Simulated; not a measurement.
# TiSeO (model structure): what the settings do to the optical spectrum

How far do the settings move the optical read-outs of TiSeO (model structure)? The cell was made here by substitution or stacking, whether or not such a phase is known.

Calculated with an electronic-structure code; DFT, PBE, plane-wave PAW, default files, scalar-relativistic, independent-particle optical response without local fields.

Most raw output is cut from this account.

## Step 1: Set-up

The cell holds 3 atoms: 1 Se, 1 Ti and 1 O. Its edges and angles: a = 3.170 Å, b = 3.170 Å, c = 29.108 Å, α = 90.0°, β = 90.0°, γ = 120.0°. All S replaced by O in a single layer of TiSeS. Vacuum lies along c. The height across the vacuum is the one that the program set for its solve, not the one typed.

## Step 2: Relaxation

The structure was built or cut out here, so it is relaxed before any spectrum is computed.

This step: DFT, PBE, plane-wave PAW, default files, scalar-relativistic, relaxation.

Contents of input.yaml:

```yaml
crystal:
  lattice:
    - [3.17024667, 0.0, 0.0]
    - [-1.58512333, 2.74551415, 0.0]
    - [0.0, 0.0, 18.92030911]
  atoms:
    - { symbol: Se, position: [0.66666667, 0.33333333, 0.57013807] }
    - { symbol: Ti, position: [0.0, 0.0, 0.49375367] }
    - { symbol: O, position: [0.33333333, 0.66666667, 0.42986193] }
  periodic: [true, true, false]
kpoints:
  mp_grid: { grid: [10, 10, 1] }
scf:
  occupations: { method: fermi_dirac, width: 0.05 }
hamiltonian:
  xc: pbe
  pseudopotentials: { kind: paw }
output:
  forces: true
  stress: true
relax:
  f_tol: 0.02
  max_steps: 50
  cell: {}
```

Command:

```bash
$ dft run input.yaml --threads 4 --pin off --max-ram 8192MiB --backend cpu --events-out ev --progress --plain --runs-dir out
```

The job ended after 15 s (4 threads of Intel Xeon Platinum 8488C (Sapphire Rapids), shared host; peak memory 0.65 GiB; 54 s of CPU time).

With the open boundary the program solves in a cell lengthened to 29.1 Å along the normal; volumes below are of that cell.

Step by step:

| step | energy less that of the first step (eV) | largest force component (eV/Å) | volume (Å³) |
| --- | --- | --- | --- |
| 1 | 0.0000 | 8.1864 | 253.36 |
| 2 | -1.5458 | 2.0164 | 260.14 |
| 3 | -1.6409 | 0.2363 | 258.12 |
| 4 | -1.6489 | 0.0468 | 261.80 |
| 5 | -1.6489 | 0.0066 | 262.45 |
| 6* | -1.6522 | 0.0060 | 262.45 |
| 7 | -1.6522 | 0.0005 | 262.67 |
| 8* | -1.6522 | 0.0005 | 262.67 |

Relaxation steps marked * repeat the geometry before them on a plane-wave basis chosen anew for their cell, so energy and pressure can jump there.

The run keeps the 6 symmetry operations that it works with, so distortions that break them were not tested.

| cell as run | before | after | change |
| --- | --- | --- | --- |
| a (Å) | 3.170 | 3.228 | +1.8 % |
| b (Å) | 3.170 | 3.228 | +1.8 % |

The atoms that moved most (Å, along periodic axes as changes of fractional coordinates times the final cell, across vacuum about the mean position):

| atom | dx | dy | dz | length |
| --- | --- | --- | --- | --- |
| Ti2 | 0.000 | 0.000 | -0.264 | 0.264 |
| O3 | 0.000 | 0.000 | 0.209 | 0.209 |
| Se1 | 0.000 | 0.000 | 0.055 | 0.055 |

The relaxed structure:

```cif
data_structure
_symmetry_space_group_name_H-M 'P 1'
_symmetry_Int_Tables_number 1
_cell_length_a 3.2280
_cell_length_b 3.2280
_cell_length_c 29.1081
_cell_angle_alpha 90.000
_cell_angle_beta 90.000
_cell_angle_gamma 120.000
_cell_volume 262.67
loop_
_atom_site_label
_atom_site_type_symbol
_atom_site_fract_x
_atom_site_fract_y
_atom_site_fract_z
_atom_site_occupancy
Se1 Se 0.66667 0.33333 0.37248 1
Ti2 Ti 0.00000 0.00000 0.31187 1
O3 O 0.33333 0.66667 0.28659 1
```

The relaxation ends with a largest force component of 5.1e-4 eV/Å.

## Step 3: Spectrum

The spectrum is a sum over vertical transitions between filled and empty bands at the fixed density, so many empty bands are needed.

This step: DFT, PBE, plane-wave PAW, default files, scalar-relativistic, independent-particle optical response without local fields.

Contents of input.yaml:

```yaml
crystal:
  lattice:
    - [3.2279797483, -2.9e-09, 0.0]
    - [-1.6139898716, 2.7955124664, 0.0]
    - [0.0, 0.0, 29.1081358591]
  atoms:
    - { symbol: Se, position: [0.6666666667, 0.3333333333, 0.3724790521] }
    - { symbol: Ti, position: [0.0, 0.0, 0.311873066] }
    - { symbol: O, position: [0.3333333333, 0.6666666667, 0.2865888349] }
  periodic: [true, true, false]
kpoints:
  mp_grid: { grid: [12, 12, 1] }
scf:
  occupations: { method: fermi_dirac, width: 0.05 }
hamiltonian:
  xc: pbe
  pseudopotentials: { kind: paw }
output:
  optics:
    e_range: [0, 15]
    de: 0.05
    sigma: 0.1
    drude_damping: 0.1
    nscf_kmesh: { grid: [24, 24, 1] }
    bands: { spectra_wanted_up_to: 15 }
```

Run time: 2 min. Hardware: 4 threads; peak memory 2.3 GiB.

This run has no spin polarisation, although Ti can carry a moment.

Read-outs, printed or worked out from the files:

```
strongest absorbance peak                           : 5.046 eV
peak absorbance                                     : 17.38 %
bands summed                                        : 76
spectra valid up to                                 : 23.55 eV
program's estimate of the k-sum error in Im epsilon : 0.03 %
electrons in the f-sum                              : 16.39
```

The absorbance of the free sheet, E ∥ x or y has structure finer than the step of the table below, so its rows give means over 0.5 eV, whole bins alone (the curve runs from 0.3 to 15 eV). Peaks (eV: height): 0.70: 8.40, 2.80: 11.5, 5.05: 17.4, 6.65: 10.5, 8.90: 13.7, 9.55: 12.0, 11.25: 8.19.

Table of absorbance of the free sheet, E ∥ x or y by photon energy; means over each step:

photon energy (eV), absorbance of the free sheet, E ∥ x or y (%) and a bar from the least value:
```
      1.0        7.4 #############
      1.5        6.1 #########
      2.0        6.3 ##########
      2.5        7.9 ###############
      3.0        7.1 ############
      3.5        4.7 ####
      4.0        4.7 #####
      4.5        7.1 ############
      5.0       12.7 ##############################
      5.5       12.7 ##############################
      6.0        8.9 ##################
      6.5        8.3 ################
      7.0        3.2 
      7.5        3.4 #
      8.0        8.5 #################
      8.5       10.0 #####################
      9.0       12.0 ############################
      9.5       11.0 #########################
     10.0        9.5 ####################
     10.5        6.8 ###########
     11.0        6.8 ###########
     11.5        7.0 ############
     12.0        5.7 ########
     12.5        5.5 #######
     13.0        5.9 #########
     13.5        6.0 #########
     14.0        5.7 ########
     14.5        5.3 ######
```

## Step 4: Uniaxial strain, x -2.0 %

Deforming the cell changes overlaps and with them gaps and oscillator strengths.

input.yaml, as its differences from that of step 3:

```diff
@@ -2,4 +2,4 @@
   lattice:
-    - [3.2279797483, -2.9e-09, 0.0]
-    - [-1.6139898716, 2.7955124664, 0.0]
+    - [3.1634201533, -2.9e-09, 0.0]
+    - [-1.5817100742, 2.7955124664, 0.0]
     - [0.0, 0.0, 29.1081358591]
@@ -11,3 +11,3 @@
 kpoints:
-  mp_grid: { grid: [12, 12, 1] }
+  mp_grid: { grid: [13, 13, 1] }
 scf:
@@ -23,3 +23,3 @@
     drude_damping: 0.1
-    nscf_kmesh: { grid: [24, 24, 1] }
+    nscf_kmesh: { grid: [22, 22, 1] }
     bands: { spectra_wanted_up_to: 15 }
```

It took 2.7 min on 4 threads; peak memory 3 GiB.

Numbers from this step:

| Property | Result |
| --- | --- |
| strongest absorbance peak | 5.252 eV |
| peak absorbance | 14.86 % |
| bands summed | 75 |
| spectra valid up to | 23.16 eV |
| program's estimate of the k-sum error in Im epsilon | 0.04 % |

The atoms keep their fractional positions in the strained cell; they aren't relaxed.

The strongest peak goes from 5.05 to 5.25 eV, at 1.4 times the base run's time.

## Step 5: A changed input

In this try the input is made faulty on purpose, to show what that does.

Contents of input.yaml:

```yaml
crystal:
  lattice:
    - [3.2279797483, -2.9e-09, 0.0]
    - [-1.6139898716, 2.7955124664, 0.0]
    - [0.0, 0.0, 29.1081358591]
  atoms:
    - { symbol: Se, position: [0.6666666667, 0.3333333333, 0.3724790521] }
    - { symbol: Ti, position: [0.0, 0.0, 0.311873066] }
    - { symbol: O, position: [0.3333333333, 0.6666666667, 0.2865888349] }
  periodic: [true, true, false]
kpoints:
  mp_grid: { grid: [12, 12, 1] }
scf:
  occupations: { method: fermi_dirac, width: 0.05 }
  max_iter: 60
hamiltonian:
  xc: pbe
  pseudopotentials: { kind: paw }
output:
  optics:
    e_range: [0, 15]
    de: 0.05
    sigma: 3.0
    drude_damping: 0.1
    nscf_kmesh: { grid: [24, 24, 1] }
    bands: { spectra_wanted_up_to: 15 }
```

Elapsed: 3.1 min, on 4 threads; peak memory 2 GiB.

The run finished. A setting was moved off its sound value on purpose, so it serves as a test and not as the result.

The fault put into the input: lines several electronvolts wide (output.optics.sigma = 3.0).

The base run's input doesn't have this fault.

The strongest peak, at 5.05 eV before, now lies at 5.96 eV, at 1.5 times the base run's time. The lines are 3 eV wide here and 0.1 eV there, which moves peaks by itself.

The absorbance of the free sheet has structure finer than the step of the table below, so its rows give means over 0.5 eV, whole bins alone (the curve runs from 0.3 to 15 eV). Peaks (eV: height): sound run 0.70: 8.40, 2.80: 11.5, 5.05: 17.4, 6.65: 10.5, 8.90: 13.7, 9.55: 12.0, 11.25: 8.19; this run 5.95: 9.20.

The runs together. Absorbance of the free sheet against photon energy; means over each step:

| photon energy (eV) | sound run (%) | this run (%) |
| --- | --- | --- |
| 1.0 | 7.38 | 1.30 |
| 1.5 | 6.13 | 2.58 |
| 2.0 | 6.33 | 4.04 |
| 2.5 | 7.87 | 5.46 |
| 3.0 | 7.05 | 6.68 |
| 3.5 | 4.66 | 7.63 |
| 4.0 | 4.72 | 8.32 |
| 4.5 | 7.05 | 8.77 |
| 5.0 | 12.7 | 9.03 |
| 5.5 | 12.7 | 9.16 |
| 6.0 | 8.93 | 9.20 |
| 6.5 | 8.32 | 9.17 |
| 7.0 | 3.25 | 9.12 |
| 7.5 | 3.42 | 9.06 |
| 8.0 | 8.49 | 8.98 |
| 8.5 | 9.96 | 8.91 |
| 9.0 | 12.0 | 8.81 |
| 9.5 | 11.0 | 8.68 |
| 10.0 | 9.52 | 8.50 |
| 10.5 | 6.81 | 8.26 |
| 11.0 | 6.85 | 7.96 |
| 11.5 | 7.03 | 7.62 |
| 12.0 | 5.68 | 7.25 |
| 12.5 | 5.49 | 6.87 |
| 13.0 | 5.93 | 6.49 |
| 13.5 | 6.00 | 6.13 |
| 14.0 | 5.70 | 5.78 |
| 14.5 | 5.28 | 5.45 |

## Step 6: Settings drawn wide

The geometry of step 3 again, with the cutoff changed.

A run with unusual but legal settings.

input.yaml, as its differences from that of step 5:

```diff
@@ -14,3 +14,2 @@
   occupations: { method: fermi_dirac, width: 0.05 }
-  max_iter: 60
 hamiltonian:
@@ -22,3 +21,3 @@
     de: 0.05
-    sigma: 3.0
+    sigma: 0.1
     drude_damping: 0.1
@@ -26 +25,3 @@
     bands: { spectra_wanted_up_to: 15 }
+basis:
+  ecutwfc: "700 eV"
```

A higher cutoff as a rule lowers the total energy; the question is whether the property still moves.

The job ended after 2.5 min (4 threads; peak memory 3.6 GiB).

Read-outs, printed or worked out from the files:

- strongest absorbance peak: 5.046 eV
- peak absorbance: 17.38 %
- bands summed: 76
- spectra valid up to: 23.62 eV
- electrons in the f-sum: 16.41

The absorbance of the free sheet has structure finer than the step of the table below, so its rows give means over 0.5 eV, whole bins alone (the curve runs from 0.3 to 15 eV). Peaks (eV: height): base run 0.70: 8.40, 2.80: 11.5, 5.05: 17.4, 6.65: 10.5, 8.90: 13.7, 9.55: 12.0, 11.25: 8.19; settings drawn wide 0.70: 8.41, 2.80: 11.5, 5.05: 17.4, 6.65: 10.5, 8.90: 13.6, 9.55: 12.0, 11.25: 8.20.

The runs together. Table of absorbance of the free sheet by photon energy; means over each step:

| photon energy (eV) | base run (%) | settings drawn wide (%) |
| --- | --- | --- |
| 1.0 | 7.38 | 7.38 |
| 1.5 | 6.13 | 6.13 |
| 2.0 | 6.33 | 6.33 |
| 2.5 | 7.87 | 7.87 |
| 3.0 | 7.05 | 7.05 |
| 3.5 | 4.66 | 4.66 |
| 4.0 | 4.72 | 4.72 |
| 4.5 | 7.05 | 7.05 |
| 5.0 | 12.7 | 12.7 |
| 5.5 | 12.7 | 12.7 |
| 6.0 | 8.93 | 8.93 |
| 6.5 | 8.32 | 8.31 |
| 7.0 | 3.25 | 3.24 |
| 7.5 | 3.42 | 3.42 |
| 8.0 | 8.49 | 8.50 |
| 8.5 | 9.96 | 9.97 |
| 9.0 | 12.0 | 12.1 |
| 9.5 | 11.0 | 11.0 |
| 10.0 | 9.52 | 9.50 |
| 10.5 | 6.81 | 6.80 |
| 11.0 | 6.85 | 6.88 |
| 11.5 | 7.03 | 7.00 |
| 12.0 | 5.68 | 5.70 |
| 12.5 | 5.49 | 5.48 |
| 13.0 | 5.93 | 5.94 |
| 13.5 | 6.00 | 5.99 |
| 14.0 | 5.70 | 5.70 |
| 14.5 | 5.28 | 5.29 |

The strongest peak stays at 5.05 eV, at 1.3 times the base run's time.

## Step 7: Line width, 0.3 eV

The broadening is typed; it stands in for lifetimes and for the finite mesh, and it sets peak heights.

input.yaml, as its differences from that of step 6:

```diff
@@ -21,3 +21,3 @@
     de: 0.05
-    sigma: 0.1
+    sigma: 0.3
     drude_damping: 0.1
@@ -25,3 +25 @@
     bands: { spectra_wanted_up_to: 15 }
-basis:
-  ecutwfc: "700 eV"
```

Wall time 88 s (4 threads); peak memory 2.4 GiB; 5.7 min of CPU time.

Numbers from this step:

- strongest absorbance peak: 5.195 eV
- peak absorbance: 13.68 %
- bands summed: 79
- spectra valid up to: 23.61 eV
- program's estimate of the k-sum error in Im epsilon: 0.01 %
- electrons in the f-sum: 16.54

The absorbance of the free sheet has structure finer than the step of the table below, so its rows give means over 0.5 eV, whole bins alone (the curve runs from 0.3 to 15 eV). Peaks (eV: height): base run 0.70: 8.40, 2.80: 11.5, 5.05: 17.4, 6.65: 10.5, 8.90: 13.7, 9.55: 12.0, 11.25: 8.19; line width, 0.3 eV 2.70: 8.89, 5.20: 13.7, 8.95: 11.9.

The runs together. The absorbance of the free sheet by photon energy; means over each step:

| photon energy (eV) | base run (%) | line width, 0.3 eV (%) |
| --- | --- | --- |
| 1.0 | 7.38 | 7.37 |
| 1.5 | 6.13 | 6.46 |
| 2.0 | 6.33 | 6.39 |
| 2.5 | 7.87 | 7.89 |
| 3.0 | 7.05 | 7.14 |
| 3.5 | 4.66 | 4.72 |
| 4.0 | 4.72 | 4.90 |
| 4.5 | 7.05 | 7.23 |
| 5.0 | 12.7 | 12.2 |
| 5.5 | 12.7 | 12.6 |
| 6.0 | 8.93 | 9.32 |
| 6.5 | 8.32 | 7.70 |
| 7.0 | 3.25 | 4.18 |
| 7.5 | 3.42 | 3.85 |
| 8.0 | 8.49 | 8.06 |
| 8.5 | 9.96 | 10.3 |
| 9.0 | 12.0 | 11.6 |
| 9.5 | 11.0 | 10.9 |
| 10.0 | 9.52 | 9.48 |
| 10.5 | 6.81 | 7.11 |
| 11.0 | 6.85 | 6.81 |
| 11.5 | 7.03 | 6.90 |
| 12.0 | 5.68 | 5.82 |
| 12.5 | 5.49 | 5.54 |
| 13.0 | 5.93 | 5.89 |
| 13.5 | 6.00 | 5.97 |
| 14.0 | 5.70 | 5.67 |
| 14.5 | 5.28 | 5.33 |

The strongest peak goes from 5.05 to 5.19 eV, in 74 % of the base run's time.

## Step 8: Functional PBEsol

Another local or semilocal functional on the same cell shows how much of the result is the choice of functional.

This step: DFT, PBEsol, plane-wave PAW, default files, scalar-relativistic, independent-particle optical response without local fields.

input.yaml, as its differences from that of step 7:

```diff
@@ -15,3 +15,3 @@
 hamiltonian:
-  xc: pbe
+  xc: pbesol
   pseudopotentials: { kind: paw }
@@ -21,3 +21,3 @@
     de: 0.05
-    sigma: 0.3
+    sigma: 0.1
     drude_damping: 0.1
```

Wall time 85 s (4 threads); peak memory 2.4 GiB; 5.5 min of CPU time.

Read-outs, printed or worked out from the files:

| Quantity | Value |
| --- | --- |
| strongest absorbance peak | 5.065 eV |
| peak absorbance | 17.71 % |
| bands summed | 75 |
| spectra valid up to | 23.24 eV |
| program's estimate of the k-sum error in Im epsilon | 0.03 % |
| electrons in the f-sum | 16.39 |

The absorbance of the free sheet has structure finer than the step of the table below, so its rows give means over 0.5 eV, whole bins alone (the curve runs from 0.3 to 15 eV). Peaks (eV: height): base run 0.70: 8.40, 2.80: 11.5, 5.05: 17.4, 6.65: 10.5, 8.90: 13.7, 9.55: 12.0, 11.25: 8.19; functional PBEsol 0.70: 8.47, 2.80: 12.1, 5.05: 17.6, 6.65: 10.3, 8.95: 14.2, 11.20: 8.29.

The runs together. The absorbance of the free sheet by photon energy; means over each step:

| photon energy (eV) | base run (%) | functional PBEsol (%) |
| --- | --- | --- |
| 1.0 | 7.38 | 7.49 |
| 1.5 | 6.13 | 6.20 |
| 2.0 | 6.33 | 6.34 |
| 2.5 | 7.87 | 8.26 |
| 3.0 | 7.05 | 6.91 |
| 3.5 | 4.66 | 4.65 |
| 4.0 | 4.72 | 4.59 |
| 4.5 | 7.05 | 6.98 |
| 5.0 | 12.7 | 12.6 |
| 5.5 | 12.7 | 12.9 |
| 6.0 | 8.93 | 9.12 |
| 6.5 | 8.32 | 8.28 |
| 7.0 | 3.25 | 3.54 |
| 7.5 | 3.42 | 3.16 |
| 8.0 | 8.49 | 8.77 |
| 8.5 | 9.96 | 10.7 |
| 9.0 | 12.0 | 12.3 |
| 9.5 | 11.0 | 11.2 |
| 10.0 | 9.52 | 9.11 |
| 10.5 | 6.81 | 6.53 |
| 11.0 | 6.85 | 6.93 |
| 11.5 | 7.03 | 6.90 |
| 12.0 | 5.68 | 5.63 |
| 12.5 | 5.49 | 5.37 |
| 13.0 | 5.93 | 5.86 |
| 13.5 | 6.00 | 5.86 |
| 14.0 | 5.70 | 5.65 |
| 14.5 | 5.28 | 5.20 |

The strongest peak goes from 5.05 to 5.07 eV, in 72 % of the base run's time.

## Step 9: The ladder

Missteps, static runs and runs along another axis are left out of this table.

Times are for 4 threads of Intel Xeon Platinum 8488C (Sapphire Rapids), shared host. The series side by side:

| no. | run | strongest absorbance peak (eV) | time | memory (GiB) |
| --- | --- | --- | --- | --- |
| 1 | spectrum | 5.046 | 2 min | 2.3 |
| 2 | uniaxial strain, x -2.0 % | 5.252 | 2.7 min | 3.0 |
| 3 | settings drawn wide | 5.046 | 2.5 min | 3.6 |
| 4 | line width, 0.3 eV | 5.195 | 88 s | 2.4 |
| 5 | functional PBEsol | 5.065 | 85 s | 2.4 |

## Step 10: Outcome

```
strongest absorbance peak : 5.05 eV
peak absorbance           : 17.4 %
```

**Reading.** In the base run the highest peak of the absorbance, the carriers’ rise at the lowest energies apart, is 17.4 % of normally incident light, at 5.05 eV (E ∥ x, up to 15 eV). The carriers' damping of 0.1 eV is typed, not computed; it shapes the response at the lowest energies. The run has no spin polarisation; magnetic order or correlation, untested here, could change the spectrum. In the base run the cell is 29.1 Å high, and the in-plane polarisability is (ε − 1) times that height over 4π; a run in another cell uses its own height. The gap is so small that the smearing puts carriers across it; at a true gap they would be absent, and excitons are missing too. The Fermi-Dirac width of 0.05 eV acts as an electron temperature of 580 K in the carriers' term.

[Logs are printed without paths, hosts, clocks, repeated set-up lines and the standing remarks that a program may print on its own settings, such as how far it seeks lower states.]

[Hosts, paths, dates, database ids (printed as entryN), source tags and the programs' standing remarks are cut or masked in the printed files.]
